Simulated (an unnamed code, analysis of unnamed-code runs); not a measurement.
**Al_i (6-fold void) in AlN (F-43m), charge 0**

One charge state (0) of a self-interstitial in AlN (F-43m), run in a cell of 54 host atoms with 1 Al put in.

Method: plane-wave PAW DFT, PBE; relaxation and single points of a defect supercell, in the unnamed code.

**1. Starting point**

The cell holds 55 atoms: 28 Al and 27 N. Its edges and angles: a = 9.339 Å, b = 9.339 Å, c = 9.339 Å, α = 60.0°, β = 60.0°, γ = 60.0°. It derives from AlN (space group F-43m). Nearest the centre at fractional (0.875, 0.208, 0.208): Al55 at 0.00 Å, N2 at 1.83 Å, Al3 at 1.83 Å, Al7 at 1.83 Å, N40 at 1.83 Å, N44 at 1.83 Å, Al45 at 1.83 Å, Al1 at 2.86 Å.

Structure file:

```xyz
55
Lattice="0.0000 6.6037 6.6037 6.6037 0.0000 6.6037 6.6037 6.6037 0.0000" Properties=species:S:1:pos:R:3 pbc="T T T"
Al    0.0000    0.0000    0.0000
N     1.1006    1.1006    1.1006
Al    2.2012    2.2012    0.0000
N     3.3019    3.3019    1.1006
Al    4.4025    4.4025    0.0000
N     5.5031    5.5031    1.1006
Al    2.2012    0.0000    2.2012
N     3.3019    1.1006    3.3019
Al    4.4025    2.2012    2.2012
N     5.5031    3.3019    3.3019
Al    6.6037    4.4025    2.2012
N     7.7044    5.5031    3.3019
Al    4.4025    0.0000    4.4025
N     5.5031    1.1006    5.5031
Al    6.6037    2.2012    4.4025
N     7.7044    3.3019    5.5031
Al    8.8050    4.4025    4.4025
N     9.9056    5.5031    5.5031
Al    0.0000    2.2012    2.2012
N     1.1006    3.3019    3.3019
Al    2.2012    4.4025    2.2012
N     3.3019    5.5031    3.3019
Al    4.4025    6.6037    2.2012
N     5.5031    7.7044    3.3019
Al    2.2012    2.2012    4.4025
N     3.3019    3.3019    5.5031
Al    4.4025    4.4025    4.4025
N     5.5031    5.5031    5.5031
Al    6.6037    6.6037    4.4025
N     7.7044    7.7044    5.5031
Al    4.4025    2.2012    6.6037
N     5.5031    3.3019    7.7044
Al    6.6037    4.4025    6.6037
N     7.7044    5.5031    7.7044
Al    8.8050    6.6037    6.6037
N     9.9056    7.7044    7.7044
Al    0.0000    4.4025    4.4025
N     1.1006    5.5031    5.5031
Al    2.2012    6.6037    4.4025
N     3.3019    7.7044    5.5031
Al    4.4025    8.8050    4.4025
N     5.5031    9.9056    5.5031
Al    2.2012    4.4025    6.6037
N     3.3019    5.5031    7.7044
Al    4.4025    6.6037    6.6037
N     5.5031    7.7044    7.7044
Al    6.6037    8.8050    6.6037
N     7.7044    9.9056    7.7044
Al    4.4025    4.4025    8.8050
N     5.5031    5.5031    9.9056
Al    6.6037    6.6037    8.8050
N     7.7044    7.7044    9.9056
Al    8.8050    8.8050    8.8050
N     9.9056    9.9056    9.9056
Al    2.7516    7.1541    7.1541
```

Known beforehand: the electronic dielectric constant, 4.64, and the static one, 8.51, computed on the host (DFPT, PBEsol, on the r2SCAN cell), and a cell off the functional's own equilibrium shifts the ionic part.

The cell's shortest repeat is 9.3 Å.

The total moment is held at 1 μB.

**2. Relaxation, PBE**

Each atom starts 0.05 Å or so off its site in a random direction: a symmetric start keeps its symmetry, and would miss off-centre moves and Jahn–Teller distortions. Forces are taken at the zone centre alone. The electron count is odd, so at least one spin is unpaired; this run locks the moment at 1 μB.

Input file q0_M1.relax_smeared/input.yaml:

```yaml
crystal:
  lattice:
    - [0.0, 2.20124979, 2.20124979]
    - [2.20124979, 0.0, 2.20124979]
    - [2.20124979, 2.20124979, 0.0]
  atoms:
    - { symbol: Al, position: [0.0, 0.0, 0.0] }
    - { symbol: "N", position: [0.25, 0.25, 0.25] }
  supercell: [3, 3, 3]
  defects:
    - { interstitial: { symbol: Al, position: [0.875, 0.208333, 0.208333] } }
basis:
  ecutwfc: 420
  xc_grid: 2
hamiltonian:
  xc: pbe
  pseudopotentials: { kind: paw, paw: { folder: soft_1 } }
kpoints:
  mp_grid: { grid: [1, 1, 1] }
magnetization:
  spin_polarized: true
  initial_magnetization: 1
  spin_locking: { lock_magnetization: hard }
scf:
  occupations: { method: fermi_dirac, width: 0.01 }
  max_iter: 60
output:
  forces: true
  charged_corrections: { epsilon: 4.64, static_epsilon: 8.51 }
relax:
  f_tol: 0.01
  max_steps: 80
  random_displacement: { amplitude: 0.05, seed: 7005 }
checkpoint:
  write: "../q0_M1.relax_smeared.run"
  compress: false
  write_wavefunctions: true
  write_every: 100000
```

The run is started by

```console
dft run input.yaml --threads 4 --pin off --max-ram 7536MiB --backend cpu --events-out ev --progress --plain --runs-dir out
```

Numbers of over 12 decimals in the logs are rounded to 6 here.

Log:

```text
[... repeated set-up lines and file paths are left out, and long positions are rounded to six places ...]
Engine: dft, x86_64-unknown-linux-gnu
Pseudopotentials: kind: paw
Pseudopotential: Al, paw, valence charge 3, recommended cutoff 420 eV (normal), soft_1/Al.paw
Pseudopotential: N, paw, valence charge 5, recommended cutoff 420 eV (normal), soft_1/N.paw
Functional definition: PBE
  parameter kappa = 0.804
  parameter beta = 0.066725
  exchange = pbe_x(kappa = kappa, mu = beta*pi^2/3)
  correlation = pbe_c(beta = beta)
Crystal: 55 atoms, lattice volume = 575.972 Å³
Basis set: ecut = 420 eV, 11191 PW (Γ), exchange–correlation on 128×128×128 points (8 copies of the dense FFT grid, shifted against one another)
Bands: 165, of which v1, the nominal top of the filled ones, is band 110 counted from 1 (109 counted from 0)
Symmetry: 1 space group operations
k-points: 1
Non-local potential: Al, projectors of the file, l = 0: 2, l = 1: 2, l = 2: 1
Non-local potential: N, projectors of the file, l = 0: 2, l = 1: 2, l = 2: 1
PAW form: soft (Blöchl's): semilocal exchange-correlation on the pseudo side does not see the compensation charge
PAW one-centre angular grid: Al, 110 points (default); XC on 64 Gauss nodes
PAW one-centre angular grid: N, 110 points (default); XC on 64 Gauss nodes
Initial density: superposition of atomic densities (chi_scale 0.1, normalization cell, long waves kept (reshape's long-wave potential 0.13 eV rms))
Starting moments: Σ|m| = 1 μB on 55 of 55 sites
Initial wavefunctions: pseudopotential atomic-orbital guess
Functional: x = pbe(κ = 0.804, μ = 0.219515), c = pbe(β = 0.066725)
SCF iter   1: F=—  HF=-25507.851958 eV  |F-HF|=—  |Δ(HF+E_count)|=         —  Δρ=6.89e-2 (↑6.84e-2 ↓6.89e-2)  dr2=1.37e2  dr2_m=2.46e-2  M=1.000 μB ∫|m|=1.002 μB  β_m=0.30  ethr=3.10e-3  ⟨swp⟩=6.0  Hψ=1520  notcnv=0  defer=54
preconditioner: auto → Resta (q_TF=auto, 2.322 Å⁻¹)  ε∞=3.7  [insulator: Δε(μ)=0.502 eV  Ē_g=13.954 eV  σ=0.010 eV  W_gap=1.00  n_scr=112 (ndim 8)  ℏωp=22.9 eV  f_vac=0.000  D(μ)=0.00/eV (n_scr^D=0)  ε∞_Penn≈3.7]
spin=Collinear: Resta preconditioning applied to the charge; magnetization (m = ρ↑ − ρ↓) channel mixes plain (no charge-response kernel on spin).
SCF iter   2: F=—  HF=-25476.158602 eV  |F-HF|=—  |Δ(HF+E_count)|=    3.17e1  Δρ=3.36e-2 (↑3.30e-2 ↓3.36e-2)  dr2=3.40e1  dr2_m=1.07e-2  M=1.000 μB ∫|m|=1.012 μB  β_m=0.43  ethr=3.10e-3  ⟨swp⟩=3.0  Hψ=620  notcnv=0  defer=100
SCF iter   3: F=—  HF=-25466.659699 eV  |F-HF|=—  |Δ(HF+E_count)|=    9.50e0  Δρ=1.38e-2 (↑1.36e-2 ↓1.38e-2)  dr2=2.59e0  dr2_m=2.25e-3  M=1.000 μB ∫|m|=1.060 μB  β_m=0.66  ethr=3.10e-3  ⟨swp⟩=3.5  Hψ=546  notcnv=0  defer=100
SCF iter   4: F=—  HF=-25466.341498 eV  |F-HF|=—  |Δ(HF+E_count)|=   3.18e-1  Δρ=2.37e-3 (↑2.37e-3 ↓2.36e-3)  dr2=9.36e-2  dr2_m=2.80e-4  M=1.000 μB ∫|m|=1.104 μB  β_m=0.68  ethr=1.18e-3  ⟨swp⟩=2.0  Hψ=317  notcnv=0  defer=100
SCF iter   5: F=—  HF=-25466.359218 eV  |F-HF|=—  |Δ(HF+E_count)|=   1.77e-2  Δρ=5.84e-4 (↑5.84e-4 ↓5.79e-4)  dr2=6.09e-3  dr2_m=4.49e-5  M=1.000 μB ∫|m|=1.119 μB  β_m=0.78  ethr=4.27e-5  ⟨swp⟩=3.0  Hψ=412  notcnv=0  defer=100
SCF iter   6: F=—  HF=-25466.362992 eV  |F-HF|=—  |Δ(HF+E_count)|=   3.77e-3  Δρ=3.20e-4 (↑3.20e-4 ↓3.16e-4)  dr2=2.14e-3  dr2_m=7.14e-6  M=1.000 μB ∫|m|=1.123 μB  β_m=0.73  ethr=2.78e-6  ⟨swp⟩=2.0  Hψ=534  notcnv=0  defer=100
SCF iter   7: F=—  HF=-25466.363572 eV  |F-HF|=—  |Δ(HF+E_count)|=   5.81e-4  Δρ=6.59e-5 (↑6.59e-5 ↓6.28e-5)  dr2=7.72e-5  dr2_m=9.03e-7  M=1.000 μB ∫|m|=1.125 μB  β_m=0.86  ethr=9.78e-7  ⟨swp⟩=2.0  Hψ=465  notcnv=0  defer=100
SCF iter   8: F=—  HF=-25466.363585 eV  |F-HF|=—  |Δ(HF+E_count)|=   1.23e-5  Δρ=2.49e-5 (↑2.49e-5 ↓2.25e-5)  dr2=1.36e-5  dr2_m=1.61e-7  M=1.000 μB ∫|m|=1.126 μB  β_m=0.84  ethr=3.53e-8  ⟨swp⟩=2.0  Hψ=431  notcnv=0  defer=100
SCF iter   9: F=—  HF=-25466.363585 eV  |F-HF|=—  |Δ(HF+E_count)|=   9.20e-8  Δρ=1.31e-5 (↑1.31e-5 ↓1.29e-5)  dr2=3.71e-6  dr2_m=2.73e-8  M=1.000 μB ∫|m|=1.126 μB  β_m=0.70  ethr=1.14e-9  ⟨swp⟩=4.0  Hψ=779  notcnv=0
SCF iter  10: F=—  HF=-25466.363584 eV  |F-HF|=—  |Δ(HF+E_count)|=   7.69e-7  Δρ=2.91e-6 (↑2.91e-6 ↓2.62e-6)  dr2=8.69e-8  dr2_m=1.41e-8  M=1.000 μB ∫|m|=1.126 μB  β_m=0.85  ethr=1.14e-9  ⟨swp⟩=3.0  Hψ=776  notcnv=0
SCF iter  11: F=-25466.363584 eV  HF=-25466.363584 eV  |F-HF|=2.88e-9  |Δ(HF+E_count)|=   8.89e-8  Δρ=1.25e-6 (↑1.25e-6 ↓1.15e-6)  dr2=1.94e-8  dr2_m=3.41e-9  M=1.000 μB ∫|m|=1.126 μB  ethr=3.97e-11  ⟨swp⟩=3.0  Hψ=559  notcnv=0
SCF 1 converged in 11 iterations: F = -25466.363584 eV  dr2 = 1.94e-8
  greatest PAW one-centre occupation: 0.816 electrons in one spin orbital (limit 2), on the N atom at site 43 (counted from 0), in its partial waves of l = 0
relax step   1: F+E_penalty+E_count = -25466.36358401 eV  Δ(F+E_penalty+E_count) = +0.000e0 eV  max|allowed force component| = 1.594e1 eV/Å  Δτ_max = 0.0000 Å  (11 SCF iters, dr2 threshold 2.50e-6 eV, accepted)
[... the SCF cycles and remarks between the steps are left out from here to the last step ...]
relax step   2: F+E_penalty+E_count = -25473.14157049 eV  Δ(F+E_penalty+E_count) = -6.778e0 eV  max|allowed force component| = 7.162e0 eV/Å  Δτ_max = 0.1982 Å  (8 SCF iters, dr2 threshold 1.00e-4 eV, accepted)
relax step   3: F+E_penalty+E_count = -25475.69656029 eV  Δ(F+E_penalty+E_count) = -2.555e0 eV  max|allowed force component| = 1.348e0 eV/Å  Δτ_max = 0.2000 Å  (7 SCF iters, dr2 threshold 1.00e-4 eV, accepted)
relax step   4: F+E_penalty+E_count = -25476.24651947 eV  Δ(F+E_penalty+E_count) = -5.500e-1 eV  max|allowed force component| = 9.865e-1 eV/Å  Δτ_max = 0.2000 Å  (7 SCF iters, dr2 threshold 1.00e-4 eV, accepted)
relax step   5: F+E_penalty+E_count = -25476.64865110 eV  Δ(F+E_penalty+E_count) = -4.021e-1 eV  max|allowed force component| = 5.425e-1 eV/Å  Δτ_max = 0.1900 Å  (7 SCF iters, dr2 threshold 6.08e-5 eV, accepted)
relax step   6: F+E_penalty+E_count = -25477.02944412 eV  Δ(F+E_penalty+E_count) = -3.808e-1 eV  max|allowed force component| = 3.807e-1 eV/Å  Δτ_max = 0.2000 Å  (8 SCF iters, dr2 threshold 8.90e-5 eV, accepted)
relax step   7: F+E_penalty+E_count = -25477.18634248 eV  Δ(F+E_penalty+E_count) = -1.569e-1 eV  max|allowed force component| = 8.503e-1 eV/Å  Δτ_max = 0.1377 Å  (8 SCF iters, dr2 threshold 4.38e-5 eV, accepted)
relax step   8: F+E_penalty+E_count = -25477.21837180 eV  Δ(F+E_penalty+E_count) = -3.203e-2 eV  max|allowed force component| = 6.188e-1 eV/Å  Δτ_max = 0.1243 Å  (13 SCF iters, dr2 threshold 1.00e-4 eV, accepted)
[...]
relax step  14: F+E_penalty+E_count = -25477.14666080 eV  Δ(F+E_penalty+E_count) = +2.677e-1 eV  max|allowed force component| = 1.522e0 eV/Å  Δτ_max = 0.1901 Å  (10 SCF iters, dr2 threshold 5.24e-5 eV, rejected (line search))
relax step  15: F+E_penalty+E_count = -25477.46128927 eV  Δ(F+E_penalty+E_count) = -4.692e-2 eV  max|allowed force component| = 2.943e-1 eV/Å  Δτ_max = 0.0920 Å  (14 SCF iters, accepted)
relax step  16: F+E_penalty+E_count = -25477.48317685 eV  Δ(F+E_penalty+E_count) = -2.189e-2 eV  max|allowed force component| = 2.293e-1 eV/Å  Δτ_max = 0.0456 Å  (8 SCF iters, dr2 threshold 8.16e-5 eV, accepted)
relax step  17: F+E_penalty+E_count = -25477.54712482 eV  Δ(F+E_penalty+E_count) = -6.395e-2 eV  max|allowed force component| = 6.981e-1 eV/Å  Δτ_max = 0.1447 Å  (8 SCF iters, dr2 threshold 3.19e-5 eV, accepted)
relax step  18: F+E_penalty+E_count = -25477.45127880 eV  Δ(F+E_penalty+E_count) = +9.585e-2 eV  max|allowed force component| = 1.093e0 eV/Å  Δτ_max = 0.1642 Å  (6 SCF iters, dr2 threshold 1.00e-4 eV, rejected (line search))
relax step  19: F+E_penalty+E_count = -25477.60418347 eV  Δ(F+E_penalty+E_count) = -5.706e-2 eV  max|allowed force component| = 3.889e-1 eV/Å  Δτ_max = 0.0538 Å  (9 SCF iters, accepted)
relax step  20: F+E_penalty+E_count = -25477.65494519 eV  Δ(F+E_penalty+E_count) = -5.076e-2 eV  max|allowed force component| = 3.537e-1 eV/Å  Δτ_max = 0.1000 Å  (6 SCF iters, dr2 threshold 4.69e-5 eV, accepted)
relax step  21: F+E_penalty+E_count = -25477.51319985 eV  Δ(F+E_penalty+E_count) = +1.417e-1 eV  max|allowed force component| = 7.291e-1 eV/Å  Δτ_max = 0.1500 Å  (6 SCF iters, dr2 threshold 3.88e-5 eV, rejected (line search))
relax step  22: F+E_penalty+E_count = -25477.68460564 eV  Δ(F+E_penalty+E_count) = -2.966e-2 eV  max|allowed force component| = 8.826e-2 eV/Å  Δτ_max = 0.0538 Å  (9 SCF iters, accepted)
relax step  23: F+E_penalty+E_count = -25477.68238493 eV  Δ(F+E_penalty+E_count) = +2.221e-3 eV  max|allowed force component| = 7.719e-2 eV/Å  Δτ_max = 0.0458 Å  (7 SCF iters, dr2 threshold 4.87e-7 eV, rejected (line search))
relax step  24: F+E_penalty+E_count = -25477.68710563 eV  Δ(F+E_penalty+E_count) = -2.500e-3 eV  max|allowed force component| = 1.794e-2 eV/Å  Δτ_max = 0.0223 Å  (7 SCF iters, accepted)
relax step  25: F+E_penalty+E_count = -25477.68722109 eV  Δ(F+E_penalty+E_count) = -1.155e-4 eV  max|allowed force component| = 1.037e-2 eV/Å  Δτ_max = 0.0065 Å  (7 SCF iters, accepted)
SCF iter   1: F=—  HF=-25477.686790 eV  |F-HF|=—  |Δ(HF+E_count)|=         —  Δρ=4.62e-5 (↑4.62e-5 ↓4.37e-5)  dr2=7.15e-5  dr2_m=5.37e-7  M=1.000 μB ∫|m|=1.111 μB  β_m=0.30  ethr=2.13e-7  ⟨swp⟩=4.0  Hψ=768  notcnv=0  defer=98
SCF iter   2: F=—  HF=-25477.687291 eV  |F-HF|=—  |Δ(HF+E_count)|=   5.01e-4  Δρ=3.04e-5 (↑3.04e-5 ↓2.78e-5)  dr2=2.78e-5  dr2_m=3.34e-7  M=1.000 μB ∫|m|=1.110 μB  β_m=0.54  ethr=3.27e-8  ⟨swp⟩=1.0  Hψ=380  notcnv=0  defer=98
SCF iter   3: F=—  HF=-25477.687286 eV  |F-HF|=—  |Δ(HF+E_count)|=   5.89e-6  Δρ=9.45e-6 (↑9.45e-6 ↓7.24e-6)  dr2=1.65e-6  dr2_m=5.73e-8  M=1.000 μB ∫|m|=1.110 μB  β_m=0.60  ethr=1.27e-8  ⟨swp⟩=2.0  Hψ=397  notcnv=0  defer=98
SCF iter   4: F=—  HF=-25477.687286 eV  |F-HF|=—  |Δ(HF+E_count)|=   7.81e-8  Δρ=3.56e-6 (↑3.56e-6 ↓2.49e-6)  dr2=2.66e-7  dr2_m=8.77e-9  M=1.000 μB ∫|m|=1.110 μB  β_m=0.74  ethr=7.55e-10  ⟨swp⟩=2.0  Hψ=397  notcnv=0  defer=98
iter 5 did not close the SCF: its close was put off for a magnetic moment that had not settled (scf_convergence_deferred on its scf_iter line)
SCF iter   5: F=-25477.687286 eV  HF=-25477.687286 eV  |F-HF|=9.50e-9  |Δ(HF+E_count)|=  5.49e-10  Δρ=8.85e-7 (↑8.85e-7 ↓8.58e-7)  dr2=1.76e-8  dr2_m=2.87e-10  M=1.000 μB ∫|m|=1.110 μB  β_m=0.74  ethr=4.57e-11  ⟨swp⟩=3.0  Hψ=776  notcnv=0
SCF iter   6: F=-25477.687286 eV  HF=-25477.687286 eV  |F-HF|=2.06e-9  |Δ(HF+E_count)|=   1.06e-9  Δρ=4.31e-7 (↑4.04e-7 ↓4.31e-7)  dr2=3.79e-9  dr2_m=5.19e-11  M=1.000 μB ∫|m|=1.110 μB  ethr=8.03e-12  ⟨swp⟩=1.0  Hψ=789  notcnv=0
SCF 26 converged in 6 iterations: F = -25477.687286 eV  dr2 = 3.79e-9
relax step  26: F+E_penalty+E_count = -25477.68728551 eV  Δ(F+E_penalty+E_count) = -6.442e-5 eV  max|allowed force component| = 4.188e-3 eV/Å  Δτ_max = 0.0016 Å  (6 SCF iters, accepted)
NSCF: frozen V_eff on 1 k-points
the band table was solved once a step of the walk had ended and its energy, with any forces and stress, was formed, with the checks that follow a solve (1735 applications of the Hamiltonian). They found nothing against the state; [...]
SCF converged after 6 iterations
Stability checked in part: among states of this total moment the steps that led to this state did not find it unstable. No probe was made; neither looks for a lower state of another moment (fixed_total_moment; see scf.lower_state_search)
Magnetization: 1.0000 μB (110.0000 up, 109.0000 down)
Absolute magnetization: 1.1121 μB (∫|ρ↑−ρ↓|, with the PAW one-centre terms)
Spin contamination: 0.0018 ħ² per cell (⟨S²⟩ above its minimum at these occupations)
Per-site moments (μB) at R_I (Å): [(0.00319156, 0.751208), (0.014451, 0.765225), (0.00204107, 0.750814), [... 52 left out ...]
Free energy (F): -25477.687286 eV
Harris-Foulkes:  -25477.687286 eV  (|F-HF|=2.06e-9)
Internal energy: -25477.687286 eV  (E = F + TS)
E sigma→0 (E₀):  -25477.687286 eV
Fermi energy:    10.802933 (↑ 10.940550, ↓ 10.470403) eV
--- Per-component energies (eV) ---
  E_band       = 449.613445
  E_kinetic    = 4281.271220
  E_local      = -5730.538193  (includes V_loc(G=0)·N_el)
  E_nonlocal   = 1214.089051
  E_hartree    = 2132.723860
  E_xc         = -2717.415178
  E_vxc        = -2924.840090  (∫ρ·V_xc dr)
  E_paw        = -16613.526265  (= ΣΔE_a)
  E_vpaw       = -655.839661  (= ΣTr[D̂ρ^β])
  E_aug_tail   = 0.023635  (compensation charges beyond the density's cutoff)
  E_ewald      = -8044.315415
  E_smearing   = -0.000000  (= −TS)
  E_closure    = 0.000000  (closes the sum)
  Σ components = -25477.687286   (vs F -25477.687286, Δ=0.00e0)
--- Forces (eV/Å), atoms counted from 1 ---
  atom   1  Al    -0.00285887     0.00368336     0.00132728
  atom   2  N      0.00133901     0.00138662     0.00142518
  atom   3  Al    -0.00036165    -0.00175740     0.00007525
  [... 3 atoms left out ...]
  atom   7  Al     0.00079093     0.00179272    -0.00047572
  [... 30 atoms left out ...]
  atom  38  N     -0.00192383    -0.00354065    -0.00196957
  atom  39  Al     0.00083131     0.00083195    -0.00127218
  atom  40  N      0.00006943     0.00041328    -0.00059193
  [... 3 atoms left out ...]
  atom  44  N      0.00034011    -0.00322862     0.00231898
  atom  45  Al     0.00187256     0.00199475    -0.00317873
  [... 9 atoms left out ...]
  atom  55  Al    -0.00034385     0.00044901     0.00016813
  max |Σ_I F_I| component: 1.21e-5 eV/Å
--- Band table (eV) ---
  k-point 0 ↑: bands = ["-8.3177", "-7.3071", "-6.9758", "-6.9665", [... 157 left out ...] "17.8411", "17.8795", "17.9973", "18.0266"]
  k-point 0 ↓: bands = ["-8.2881", "-7.2877", "-6.9487", "-6.9428", [... 157 left out ...] "17.8776", "17.9307", "18.0600", "18.0727"]
--- Relaxed structure (26 steps of the walk, 22 accepted, 0 SCFs on fresh bases) ---
  F+E_penalty+E_count = -25477.68728551 eV   max|allowed force component| = 4.188e-3 eV/Å
  atoms:
    - { symbol: Al, position: [0.017482, -0.012155, -0.016269] }
    - { symbol: N, position: [0.068949, 0.085726, 0.092679] }
    - { symbol: Al, position: [0.019141, -0.012904, 0.357032] }
    [... 3 atoms left out ...]
    - { symbol: Al, position: [0.013320, 0.346417, -0.008724] }
    [... 30 atoms left out ...]
    - { symbol: N, position: [0.762693, 0.096235, 0.076239] }
    - { symbol: Al, position: [0.636190, -0.030808, 0.315844] }
    - { symbol: N, position: [0.764834, 0.097970, 0.416528] }
    [... 3 atoms left out ...]
    - { symbol: N, position: [0.752870, 0.402044, 0.092896] }
    - { symbol: Al, position: [0.654367, 0.352531, 0.356359] }
    [... 9 atoms left out ...]
    - { symbol: Al, position: [0.825947, 0.159136, 0.184318] }
```

Elapsed: 65 s, on 4 threads of Intel Xeon 6975P-C (Granite Rapids), shared host; peak memory 0.95 GiB.

Relaxation path (22 of 26):

```tsv
step	energy less that of the first step (eV)	largest force component (eV/Å)
1	0.0000	15.9375
2	-6.7780	7.1618
3	-9.3330	1.3484
5	-10.2851	0.5425
6	-10.6659	0.3807
7	-10.8228	0.8503
8	-10.8548	0.6188
9	-10.9376	0.2175
11	-10.9679	0.1922
12	-11.0042	0.2430
13	-11.0508	0.2359
14	-10.7831	1.5221
15	-11.0977	0.2943
16	-11.1196	0.2293
18	-11.0877	1.0932
19	-11.2406	0.3889
20	-11.2914	0.3537
21	-11.1496	0.7291
22	-11.3210	0.0883
24	-11.3235	0.0179
25	-11.3236	0.0104
26	-11.3237	0.0042
```

Relaxation steps 14, 18, 21, 23 were tried and not accepted.

The atoms that moved most (Å, from the sites as typed, ahead of the random displacement, the mean shift of all atoms taken out):

```tsv
atom	dx	dy	dz	length
Al55	-0.483	-0.484	-0.643	0.939
Al39	-0.319	-0.318	-0.399	0.602
Al3	0.071	0.281	0.047	0.294
Al45	0.279	0.069	0.051	0.292
N40	0.096	0.095	0.200	0.242
Al37	0.067	0.067	-0.182	0.205
Al43	0.014	-0.191	0.048	0.198
Al1	-0.188	0.006	0.041	0.192
```

The largest force component ends at 0.0042 eV/Å, within the tolerance of 0.01 eV/Å. The energy fell by 11.32 eV, counted from the randomly displaced start.

Neighbours of Al55 at the end:

```tsv
atom	distance (Å)
N40	1.790
N38	1.803
N44	1.854
N2	1.855
Al45	2.418
Al3	2.420
Al1	2.460
Al43	2.463
Al7	2.475
```

(Continued in part 2 of 2.)

[Logs are printed without paths, hosts, clocks, repeated set-up lines and the standing remarks that a program may print on its own settings, such as how far it seeks lower states.]

[Hosts, paths, dates, database ids (printed as entryN), source tags and the programs' standing remarks are cut or masked in the printed files.]

[A defect's name tells the site on which it was built; relaxed atoms can leave that site.]

[For some hosts the program warned that the k-mesh of the response run may be too coarse for force constants and the static dielectric constant; such warnings are not shown here.]
